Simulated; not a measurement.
# Mg_Sr (−1) in a 48-atom cell of SrBr2 (Pnma), part 2 of 2

How does the lattice of SrBr2 (Pnma) respond to Mg_Sr at charge −1, and which states lie at the filling edge? The model is a cell of 48 host atoms with 1 Sr taken out and 1 Mg put in.

Plane-wave PAW DFT, PBEsol; relaxation and single points of a defect supercell at fixed charge in a uniform background.

So far: Starting point; Relaxation, PBEsol.

**3. Single point**

Level of this step: plane-wave PAW DFT, PBEsol; single point of a charged defect supercell on the structure relaxed with PBEsol.

This run also reports how far each state near the gap is spread, and the spin density at the nuclei.

Input file qm1_M1.point/input.yaml:

```yaml
crystal:
  checkpoint: "../qm1_M1.relax.run"
  host: checkpoint
total_charge: -1
basis:
  ecutwfc: 420
  xc_grid: 2
hamiltonian:
  xc: pbesol
kpoints:
  mp_grid: { grid: [1, 1, 1] }
magnetization:
  spin_polarized: true
  initial_magnetization: 1
  spin_locking: { lock_magnetization: hard }
scf:
  occupations: { method: fixed }
  max_iter: 80
output:
  forces: true
  eigenvalues: true
  charged_corrections:
    epsilon: [3.26, 3.26, 3.29]
    static_epsilon: [6.43, 6.55, 6.35]
    defect_position: [0.690687, 0.649867, 0.70918]
  eigenstates: { localisation: true }
  populations: true
  efg: {}
  band_densities: [{ bands: [v1, v1] }, { bands: [c1, c1] }]
  write_density: true
  write_potential: true
  volumetric_format: npy
checkpoint:
  read: "../qm1_M1.relax.run"
  write: "../qm1_M1.point.run"
  compress: false
  write_wavefunctions: false
  write_every: 100000
```

Launch:

```bash
$ dft run input.yaml --threads 4 --pin off --max-ram 6594MiB --backend cpu --events-out ev --progress --plain --runs-dir out
```

Numbers of over 12 decimals in the logs are rounded to 6 here.

The log of the run:

```text
[...]
crystal.checkpoint: the structure is that of <dir>, a `relax` run, at its step 6: its result, under pbesol at a charge of -1 e; 48 atoms read, 0 with a starting moment; crystal.structure_sha256 for this input is
Sr: output.efg is read without spin–orbit coupling, which moves field gradients at and beside such atoms by some per cent and up to a factor of two; PAW files take it under magnetization.noncollinear and magnetization.spin_orbit
[...]
Crystal: 48 atoms, lattice volume = 1620.549 Å³
Basis set: ecut = 420 eV, 31671 PW (Γ), exchange–correlation on 200×200×200 points (8 copies of the dense FFT grid, shifted against one another)
Bands: 241, of which v1, the nominal top of the filled ones, is band 193 counted from 1 (192 counted from 0)
Symmetry: 1 space group operations
[...]
k-points: 1
[...]
Starting moments: Σ|m| = 1 μB on 48 of 48 sites; this step starts from the density that it was given
[...]
SCF iter   1: F=—  HF=-141955.703871 eV  |F-HF|=—  |Δ(HF+E_count)|=         —  Δρ=4.16e-7 (↑4.16e-7 ↓3.97e-7)  dr2=1.98e-8  dr2_m=6.84e-11  M=1.000 μB ∫|m|=1.070 μB  β_m=0.30  ethr=1.61e-11  ⟨swp⟩=4.0  Hψ=1192  notcnv=0
[...]
SCF iter   2: F=-141955.703871 eV  HF=-141955.703871 eV  |F-HF|=1.31e-8  |Δ(HF+E_count)|=   5.79e-9  Δρ=3.12e-7 (↑3.12e-7 ↓2.96e-7)  dr2=1.29e-8  dr2_m=3.88e-11  M=1.000 μB ∫|m|=1.070 μB  ethr=5.13e-12  ⟨swp⟩=8.0  Hψ=2636  notcnv=0
SCF 1 converged in 2 iterations: F = -141955.703871 eV  dr2 = 1.29e-8
[...]
SCF converged after 2 iterations
Magnetization: 1.0000 μB (193.0000 up, 192.0000 down)
Absolute magnetization: 1.0731 μB (∫|ρ↑−ρ↓|, with the PAW one-centre terms)
[...]
Per-site moments (μB) at R_I (Å): [(0.0050452, 1.247758), (0.00560012, 1.244957), (0.00503406, 1.247813), [... 45 left out ...]
Free energy (F): -141955.703871 eV
[...]
Internal energy: -141955.703871 eV  (E = F + TS)
E sigma→0 (E₀):  -141955.703871 eV
Fermi energy:    6.417582 (↑ 6.417582, ↓ 2.719588) eV
[...]
--- Forces (eV/Å), atoms counted from 1 ---
  atom   1  Sr     0.00799115     0.00591614    -0.00658127
  atom   2  Sr    -0.00294262    -0.00205857    -0.00186812
  [... 11 atoms left out ...]
  atom  14  Sr     0.00318309    -0.00002127     0.00807445
  [... 1 atom left out ...]
  atom  16  Mg    -0.00719910    -0.00117254    -0.01017308
  [... 3 atoms left out ...]
  atom  20  Br     0.00302693     0.00007778    -0.00795415
  atom  21  Br    -0.00051007     0.01029302     0.00368520
  [... 1 atom left out ...]
  atom  23  Br    -0.00198217    -0.01244574     0.00316503
  [... 10 atoms left out ...]
  atom  34  Br     0.00459223    -0.00296945    -0.00222648
  [... 1 atom left out ...]
  atom  36  Br     0.00328931     0.00316798    -0.00021405
  [... 3 atoms left out ...]
  atom  40  Br    -0.00351728     0.00035087     0.00464861
  [... 3 atoms left out ...]
  atom  44  Br     0.00414949    -0.00009173     0.00381804
  [... 4 atoms left out ...]
  max |Σ_I F_I| component: 4.37e-5 eV/Å
--- PAW observables at the nuclei: V_zz in 10²¹ V/m², potentials from the cell's mean, atoms counted from 1 ---
  atom   1  Sr V_zz =    +1.190598   η = 0.3704   by run symmetry: allowed
            electrostatic potential = -5505.411504 V   contact ρ = 400381.048151 e/Å³   contact ρ_s (e/Å³): all electrons +0.233979, valence +0.232077
  [... 24 lines on atoms farther from the defect left out ...]
  atom  14  Sr V_zz =    -2.265868   η = 0.7735   by run symmetry: allowed
[...]
atom  16  Mg V_zz =    +0.608626   η = 0.0594   by run symmetry: allowed
[...]
atom  20  Br V_zz =    +4.398520   η = 0.1272   by run symmetry: allowed
[...]
atom  21  Br V_zz =    +4.256430   η = 0.5437   by run symmetry: allowed
[...]
atom  23  Br V_zz =    +4.234508   η = 0.5398   by run symmetry: allowed
[...]
atom  34  Br V_zz =    +8.386181   η = 0.8264   by run symmetry: allowed
[...]
atom  36  Br V_zz =    +8.389906   η = 0.8276   by run symmetry: allowed
[...]
atom  40  Br V_zz =    -6.960201   η = 0.9841   by run symmetry: allowed
[...]
atom  44  Br V_zz =    +3.327923   η = 0.3082   by run symmetry: allowed
[...]
F Makov-Payne    = n/a  (the rows are of the electrons' constant alone; dft place-levels tells what screens the charge)
[...]
--- Band table (eV) ---
[...]
--- Löwdin populations: 48 sites ---
  site symbol       q [e]    m [muB]
     0     Sr      8.4326     0.0131
     1     Sr      8.4340     0.0145
  [... 11 atoms left out ...]
    13     Sr      8.4461     0.0271
  [... 1 atom left out ...]
    15     Mg      8.9368     0.4568
  [... 3 atoms left out ...]
    19     Br      7.6747     0.0126
    20     Br      7.6803     0.0119
  [... 1 atom left out ...]
    22     Br      7.6803     0.0120
  [... 10 atoms left out ...]
    33     Br      7.6794     0.0248
  [... 1 atom left out ...]
    35     Br      7.6795     0.0247
  [... 3 atoms left out ...]
    39     Br      7.6802     0.0247
  [... 3 atoms left out ...]
    43     Br      7.6779     0.0101
  [... 4 atoms left out ...]
  spilling = 0.010002 (of n_electrons = 385.000000)
--- Band densities, each state counted as filled ---
  window                                       electrons  max residual (eV)  cut levels
  bands: [v1, v1]                    1.000000 + 1.000000             2.6e-5           0
  bands: [c1, c1]                    1.000000 + 1.000000             2.1e-4           0
```

Wall time 19 s (4 threads of Arm Neoverse V2, shared host); peak memory 2.6 GiB.

From eigenstates.tsv, first k-point; energies on the run's zero. The participation number counts the atoms that a state is spread over, of 48; bands count from 0.

| spin | band | energy (eV) | occupation | participation | largest share on | share |
| --- | --- | --- | --- | --- | --- | --- |
| down | 186 | 2.471 | 1.00 | 16.0 | Br38 | 0.14 |
| down | 187 | 2.521 | 1.00 | 21.5 | Br40 | 0.09 |
| down | 188 | 2.559 | 1.00 | 19.2 | Br36 | 0.08 |
| down | 189 | 2.589 | 1.00 | 8.2 | Br36 | 0.20 |
| down | 190 | 2.620 | 1.00 | 5.9 | Br40 | 0.36 |
| down | 191 | 2.720 | 1.00 | 23.4 | Br44 | 0.09 |
| down | 192 | 6.789 | 0.00 | 13.4 | Mg16 | 0.24 |
| down | 193 | 7.399 | 0.00 | 34.7 | Mg16 | 0.10 |
| down | 194 | 7.656 | 0.00 | 34.2 | Sr13 | 0.06 |
| down | 195 | 7.846 | 0.00 | 36.4 | Sr5 | 0.05 |
| down | 196 | 7.945 | 0.00 | 14.6 | Sr12 | 0.16 |
| up | 187 | 2.514 | 1.00 | 22.4 | Br40 | 0.08 |
| up | 188 | 2.549 | 1.00 | 19.4 | Br40 | 0.09 |
| up | 189 | 2.575 | 1.00 | 8.4 | Br36 | 0.20 |
| up | 190 | 2.602 | 1.00 | 6.8 | Br40 | 0.32 |
| up | 191 | 2.712 | 1.00 | 24.4 | Br44 | 0.09 |
| up | 192 | 6.418 | 1.00 | 6.8 | Mg16 | 0.36 |
| up | 193 | 7.305 | 0.00 | 43.7 | Mg16 | 0.06 |
| up | 194 | 7.614 | 0.00 | 35.5 | Sr13 | 0.06 |
| up | 195 | 7.829 | 0.00 | 36.6 | Sr5 | 0.05 |
| up | 196 | 7.916 | 0.00 | 16.2 | Sr12 | 0.15 |
| up | 197 | 7.935 | 0.00 | 18.4 | Sr5 | 0.11 |

Under PBEsol at the zone centre alone, the highest filled state is spin up, spread over 7 of 48 atoms, and the lowest empty one, 0.37 eV above it, is spin down, spread over 13 of 48 atoms.

Valence electrons by atom (Löwdin), nearest atoms first, with the excess over far atoms of the same element, which can also hold differences between inequivalent host sites (the log counts sites from 0):

```csv
atom,distance from the centre (Å),electrons,excess
Mg16,0.02,8.937,-
Br36,2.86,7.679,0.001
Br34,2.86,7.679,0.001
Br40,2.91,7.680,0.002
Br20,3.14,7.675,-0.003
Br21,3.14,7.680,0.002
Br23,3.15,7.680,0.002
Br44,3.18,7.678,0.000
```

The largest moments in the atoms' spheres: Mg16 0.24, Br40 0.02, Sr14 0.01, Br34 0.01, Br36 0.01, Br20 0.01 μB.

Contact couplings A = (2/3) μ0 ge μB gN μN ρs / (2S h), for each element's most abundant magnetic isotope:

| atom | isotope | distance from the centre (Å) | contact spin density (e/Å³) | A (MHz) |
| --- | --- | --- | --- | --- |
| Br34 | 79Br | 2.86 | 2.26 | 376.7 |
| Br36 | 79Br | 2.86 | 2.26 | 376.6 |
| Br40 | 79Br | 2.91 | 2.03 | 338.2 |
| Mg16 | 25Mg | 0.02 | 8.17 | -331.4 |
| Br20 | 79Br | 3.14 | 1.88 | 313.8 |
| Br23 | 79Br | 3.15 | 1.48 | 246.4 |
| Br21 | 79Br | 3.14 | 1.47 | 245.4 |
| Br44 | 79Br | 3.18 | 1.14 | 189.7 |
| Br46 | 79Br | 6.83 | 0.568 | 94.5 |
| Br42 | 79Br | 5.64 | 0.530 | 88.3 |

Spin density in the bc plane at fractional x = 0.693, through the centre, with atoms of Sr and Mg and Br within 0.45 Å of it.

Ten even steps from '0' (-0.07 × 1e-2 e/Å³) to '9' (3.56 × 1e-2 e/Å³), each cell a mean:
```
00000000000000000000000000000000000000000
00000000000000000000000000000000000000000
00000000000000000000000000000000000000000
00000000000000000000000000000000000000000
00000000000000000000001344432100000000000
00000000000000000000014798667531000000000
00000000000000000000025896775763100000000
00000000000000000000013697655763100000000
00000000000000000000100247776531000000000
00000000000000000000111002333100000000000
00000000000000000100001000000000000000000
00000000000000000111000000000000000000000
00000000000000000111100000000000000000000
00000000000000000000000000000000000000000
00000000000000000000000000000000000000000
00000000000000000000000000000000000000000
00000000000000000000000000000000000000000
00000000000000000000000000000000000000000
00000000000000000000000000000000000000000
00000000000000000000000000000000000000000
00000000000000000000000000000000000000000
00000000000000000000000000000000000000000
00000000000000000000000000000000000000000
00000000000000000000000000000000000000000
```
Columns run along b (14.4 Å), rows up along c (14.4 Å). Atoms in or near the plane, at fractional coordinates: Sr at (0.49, 0.04), Sr at (0.98, 0.54), Sr at (0.15, 0.21), Mg at (0.65, 0.71), Br at (0.00, 0.07), Br at (0.50, 0.57), Br at (0.12, 0.68), Br at (0.61, 0.18).

Electrostatic potential energy in the bc plane at fractional x = 0.693, through the centre, with atoms of Sr and Mg and Br within 0.45 Å of it. With pseudopotentials it is smooth inside the atoms' cores, unlike the true potential.

Ten even steps from '0' (-68 eV) to '9' (10 eV), each cell a mean:
```
99999999999999999987568899999999999999999
89999999999999999999999999999999999999988
78999999999999999999999999889999999999877
78899999999999999998999999999999999999887
89999999999999999999999999999999999999999
99998999999888899999999987778999999999999
99841258999877789999999984004899999899999
99720016999887789999999986324899999999999
99974347999998899997678999888999999999988
68999999999999999972003899999999999998644
04899999999999999983001699999998899997200
04799999999999999998767899999999999998610
78899999999999999999999999999999999999887
99999999999999999988889999999999999999999
99999999999999999887788999999999999999999
99999999999999999987788999999999999999988
99999889999999999999899999999999999999999
99986445899999999999999988999998888999999
99973000389999889999998521379998777899999
99986200379999999999998400038998877889999
68998877889999999999999863469999988999986
01589999999999999875678999999999999999840
00489999999999998610016899999999999999962
77899999999999999730005899999999999999998
```
Columns run along b (14.4 Å; values clipped at the 3rd and 97th percentile), rows up along c (14.4 Å). Atoms in or near the plane, at fractional coordinates: Sr at (0.49, 0.04), Sr at (0.98, 0.54), Sr at (0.15, 0.21), Mg at (0.65, 0.71), Br at (0.00, 0.07), Br at (0.50, 0.57), Br at (0.12, 0.68), Br at (0.61, 0.18).

Valence density in the bc plane at fractional x = 0.693, through the centre, with atoms of Sr and Mg and Br within 0.45 Å of it. It is the smooth field of the valence electrons, not physical close to the nuclei.

Values in e/Å³, 13 rows by 16 columns, each cell a mean:
```
 0  0  0  0  0  0  0  0  0  0  0  0  0  0  0  0
 0  0  0  0  0  0  0  0  0  0  0  0  0  0  0  0
 0  0  0  0  0  0  0  0  0  0  0  0  0  0  0  0
 0  1  1  0  0  0  0  0  0  0 11  1  0  0  0  0
 0  1  1  0  0  0  0  1  0  0  1  0  0  0  0  0
 1  0  0  0  0  0  0  1  1  0  0  0  0  0  0  2
 1  0  0  0  0  0  0  0  0  0  0  0  0  0  0  1
 0  0  0  0  0  0  0  0  0  0  0  0  0  0  0  0
 0  0  0  0  0  0  0  0  0  0  0  0  0  0  0  0
 0  1  1  0  0  0  0  0  0  1  0  0  0  0  0  0
 0  1  2  1  0  0  0  0  0  1  1  0  0  0  0  0
 1  0  0  0  0  0  0  1  0  0  0  0  0  0  0  1
 1  0  0  0  0  0  0  2  2  0  0  0  0  0  0  1
```
Columns run along b (14.4 Å), rows up along c (14.4 Å). Atoms in or near the plane, at fractional coordinates: Sr at (0.49, 0.04), Sr at (0.98, 0.54), Sr at (0.15, 0.21), Mg at (0.65, 0.71), Br at (0.00, 0.07), Br at (0.50, 0.57), Br at (0.12, 0.68), Br at (0.61, 0.18).

**4. A twin run**

The first relaxation is repeated from another random start, with a change in its input.

Input file qm1_M1.try0/input.yaml:

```yaml
crystal:
  lattice:
    - [-11.22793381, 4.68531592, 7.70129126]
    - [11.22793381, -4.68531592, 7.70129126]
    - [11.22793381, 4.68531592, -7.70129126]
  atoms:
    - { symbol: Sr, position: [0.19314352, 0.48405612, 0.5409126] }
    - { symbol: Sr, position: [0.19314352, 0.98405612, 0.0409126] }
[... 1 atom line left out ...]
    - { symbol: Sr, position: [0.69314352, 0.98405612, 0.5409126] }
[... 9 atom lines left out ...]
    - { symbol: Sr, position: [0.19314352, 0.65223092, 0.2090874] }
[... 1 atom line left out ...]
    - { symbol: Mg, position: [0.69314352, 0.65223092, 0.7090874] }
[... 3 atom lines left out ...]
    - { symbol: Br, position: [0.68381486, 0.50404352, 0.57022867] }
    - { symbol: Br, position: [0.31618514, 0.49595648, 0.42977133] }
[... 1 atom line left out ...]
    - { symbol: Br, position: [0.81618514, 0.49595648, 0.92977133] }
[... 10 atom lines left out ...]
    - { symbol: Br, position: [0.06503834, 0.75249442, 0.93745608] }
[... 1 atom line left out ...]
    - { symbol: Br, position: [0.56503834, 0.75249442, 0.43745608] }
[... 3 atom lines left out ...]
    - { symbol: Br, position: [0.56503834, 0.62758227, 0.81254392] }
[... 3 atom lines left out ...]
    - { symbol: Br, position: [0.81618514, 0.88641381, 0.82022867] }
[... 3 atom lines left out ...]
    - { symbol: Br, position: [0.93496166, 0.74750558, 0.56254392] }
  host:
    repeats: [1, 1, 1]
    atoms:
      - { symbol: Sr, position: [0.19314352, 0.48405612, 0.5409126] }
      - { symbol: Sr, position: [0.19314352, 0.98405612, 0.0409126] }
      # ... 46 more atoms of the perfect host
total_charge: -1
basis:
  ecutwfc: 420
  xc_grid: 2
hamiltonian:
  xc: pbesol
kpoints:
  mp_grid: { grid: [1, 1, 1] }
magnetization:
  spin_polarized: true
  initial_magnetization: 1
  spin_locking: { lock_magnetization: hard }
scf:
  occupations: { method: fixed }
  max_iter: 80
output:
  forces: true
  charged_corrections:
    epsilon: [3.26, 3.26, 3.29]
    static_epsilon: [6.43, 6.55, 6.35]
    defect_position: [0.690687, 0.649867, 0.70918]
relax:
  f_tol: 0.02
  max_steps: 40
  random_displacement: { amplitude: 0.05, seed: 192 }
  constraints:
    - { sites: [0, 1, 2, 3, 4, 5, 6, 7, 8, 9, 10, 11, 12, 13, 14, 16, 17, 18, 21, 23, 24, 25, 26, 27, 28, 29, 30, 31, 32, 34, 36, 37, 38, 40, 41, 42, 44, 45, 46, 47], fix: xyz }
```

The log of the run:

```text
[...]
Crystal: 48 atoms, lattice volume = 1620.549 Å³
Basis set: ecut = 420 eV, 31671 PW (Γ), exchange–correlation on 200×200×200 points (8 copies of the dense FFT grid, shifted against one another)
Bands: 241, of which v1, the nominal top of the filled ones, is band 193 counted from 1 (192 counted from 0)
Symmetry: 1 space group operations
k-points: 1
[...]
Starting moments: Σ|m| = 1 μB on 48 of 48 sites
[...]
SCF iter   1: F=—  HF=-141975.636865 eV  |F-HF|=—  |Δ(HF+E_count)|=         —  Δρ=1.84e-2 (↑1.81e-2 ↓1.84e-2)  dr2=5.73e1  dr2_m=9.77e-3  M=1.000 μB ∫|m|=1.005 μB  β_m=0.30  ethr=3.10e-3  ⟨swp⟩=9.0  Hψ=2252  notcnv=0  defer=94
[...]
SCF iter   9: F=-141955.570666 eV  HF=-141955.570665 eV  |F-HF|=9.27e-7  |Δ(HF+E_count)|=   2.33e-5  Δρ=3.29e-6 (↑3.29e-6 ↓3.14e-6)  dr2=8.49e-7  dr2_m=3.09e-9  M=1.000 μB ∫|m|=1.060 μB  ethr=2.48e-9  ⟨swp⟩=4.5  Hψ=1377  notcnv=0
SCF 1 converged in 9 iterations: F = -141955.570666 eV  dr2 = 8.49e-7
[...]
relax step   1: F+E_penalty+E_count = -141955.57066634 eV  Δ(F+E_penalty+E_count) = +0.000e0 eV  max|allowed force component| = 1.597e-1 eV/Å  Δτ_max = 0.0000 Å  (9 SCF iters, dr2 threshold 1.00e-5 eV, accepted)
[...]
relax step   2: F+E_penalty+E_count = -141955.61131333 eV  Δ(F+E_penalty+E_count) = -4.065e-2 eV  max|allowed force component| = 1.085e-1 eV/Å  Δτ_max = 0.0711 Å  (5 SCF iters, dr2 threshold 1.59e-6 eV, accepted)
[...]
[... 1 atom left out ...]
  atom  23  Br     0.00049852    -0.00201046     0.00294286
  [... 10 atoms left out ...]
  atom  34  Br    -0.00092959     0.00321045    -0.00495133
  [... 1 atom left out ...]
  atom  36  Br    -0.00078407     0.00160387    -0.00764941
  [... 3 atoms left out ...]
  atom  40  Br    -0.00845949    -0.00245724     0.01033581
  [... 3 atoms left out ...]
  atom  44  Br     0.00565172    -0.00043890     0.00485689
  [... 4 atoms left out ...]
  max |Σ_I F_I| component: 2.17e-5 eV/Å
[...]
E_corr1          = +0.198048  (monopole, in the medium of both constants, with the held ions' static answer)
[...]
--- Band table (eV) ---
[...]
--- Relaxed structure (5 steps of the walk, 5 accepted, 0 SCFs on fresh bases) ---
  F+E_penalty+E_count = -141955.63735835 eV   max|allowed force component| = 1.034e-2 eV/Å
  atoms:
    - { symbol: Sr, position: [0.19314352, 0.484056, 0.5409126] }
    - { symbol: Sr, position: [0.19314352, 0.984056, 0.040913] }
    - { symbol: Sr, position: [0.69314352, 0.48405612, 0.040913] }
    [... 10 atoms left out ...]
    - { symbol: Sr, position: [0.19314352, 0.65223092, 0.209087] }
    [... 1 atom left out ...]
    - { symbol: Mg, position: [0.692060, 0.649357, 0.707465] }
    [... 3 atoms left out ...]
    - { symbol: Br, position: [0.683267, 0.502419, 0.569246] }
    - { symbol: Br, position: [0.316034, 0.496015, 0.428976] }
    [... 1 atom left out ...]
    - { symbol: Br, position: [0.817027, 0.495900, 0.930096] }
    [... 10 atoms left out ...]
    - { symbol: Br, position: [0.044227, 0.750048, 0.928811] }
    [... 1 atom left out ...]
    - { symbol: Br, position: [0.571053, 0.750166, 0.455443] }
    [... 3 atoms left out ...]
    - { symbol: Br, position: [0.565564, 0.623268, 0.807903] }
    [... 3 atoms left out ...]
    - { symbol: Br, position: [0.818855, 0.891833, 0.822955] }
    [... 4 atoms left out ...]
[key lines of the parts left out:]
SCF converged after 3 iterations
Magnetization: 1.0000 μB (193.0000 up, 192.0000 down)
Free energy (F): -141955.637358 eV
Fermi energy:    6.484719 (↑ 6.484719, ↓ 2.789201) eV
```

Elapsed: 70 s, on 4 threads; peak memory 2.6 GiB; 4.6 min of CPU time.

The run converged with other settings, drawn as a test and not checked for convergence; the results below rest on the first set.

What was changed: neighbours alone relax (within 3.6 A).

Its energy stands 0.067 eV above that of the sound run.

From the caveats of place-levels on the PBEsol run of this state at the zone centre alone, each cut to its opening words:

- charge −1 (1 μB): how wide its charge is, is not read beside other atoms or cores, and a band state would take no correction
- charge −1 (1 μB): its only k-point is the zone centre, where a defect's energies can be off by tenths of an eV or more
- charge −1 (1 μB): its displacements don't fall off away from the defect: farther atoms stand 0.029 Å off the host's places
- charge −1 (1 μB): flagged: stability check not made

**5. Summary of results**

```yaml
charge: −1
total_moment: 1.00 μB, locked in the input
energy_gained_in_the_first_finished_relaxation_of_this_state_as_set_up: 0.34 eV, from the randomly displaced start
largest_displacement_from_the_ideal_sites: 0.19 Å
neighbours_of_mg16: Br 2.85, Br 2.85, Br 2.92, Br 3.13, Br 3.15, Br 3.16, Br 3.17 Å
correction_by_place_levels_image_charge_and_alignment_pbesol: 0.36 eV
move_of_mg16_off_its_site: 0.02 Å
highest_filled_state_at_the_first_k_point: spin up, spread over 7 of 48 atoms
lowest_empty_state_at_the_first_k_point: 0.37 eV above it, spin down, spread over 13 of 48 atoms
largest_contact_hyperfine_coupling: 377 MHz (79Br, Br34)
```

What this shows: At charge −1 the cell relaxes by 0.34 eV from its start (a figure that depends in part on that start) in its first finished relaxation; after the last one (PBEsol) atoms stand up to 0.19 Å from the ideal sites; at the first k-point the highest filled state is spread over 7 of 48 atoms and the lowest empty one lies 0.37 eV above it. place-levels (PBEsol) holds charge −1 at 1 μB, and puts (0/−1) at 4.21 eV above the valence top, with a gap of 4.42 eV. The energy fell by 0.336 eV from the randomly displaced start; against the sites as typed, Br36 ends farthest off, by 0.19 Å, once the mean shift is taken out. Keep in mind: sampling at the zone centre alone can move energies of charged and open-shell states by tenths of an eV or more in cells of this size; PBEsol makes the gap too small and tends to spread out bound carriers.

[Logs are printed without paths, hosts, clocks, repeated set-up lines and the standing remarks that a program may print on its own settings, such as how far it seeks lower states.]

[Hosts, paths, dates, database ids (printed as entryN), source tags and the programs' standing remarks are cut or masked in the printed files.]

[A defect's name tells the site on which it was built; relaxed atoms can leave that site.]

[For some hosts the program warned that the k-mesh of the response run may be too coarse for force constants and the static dielectric constant; such warnings are not shown here.]
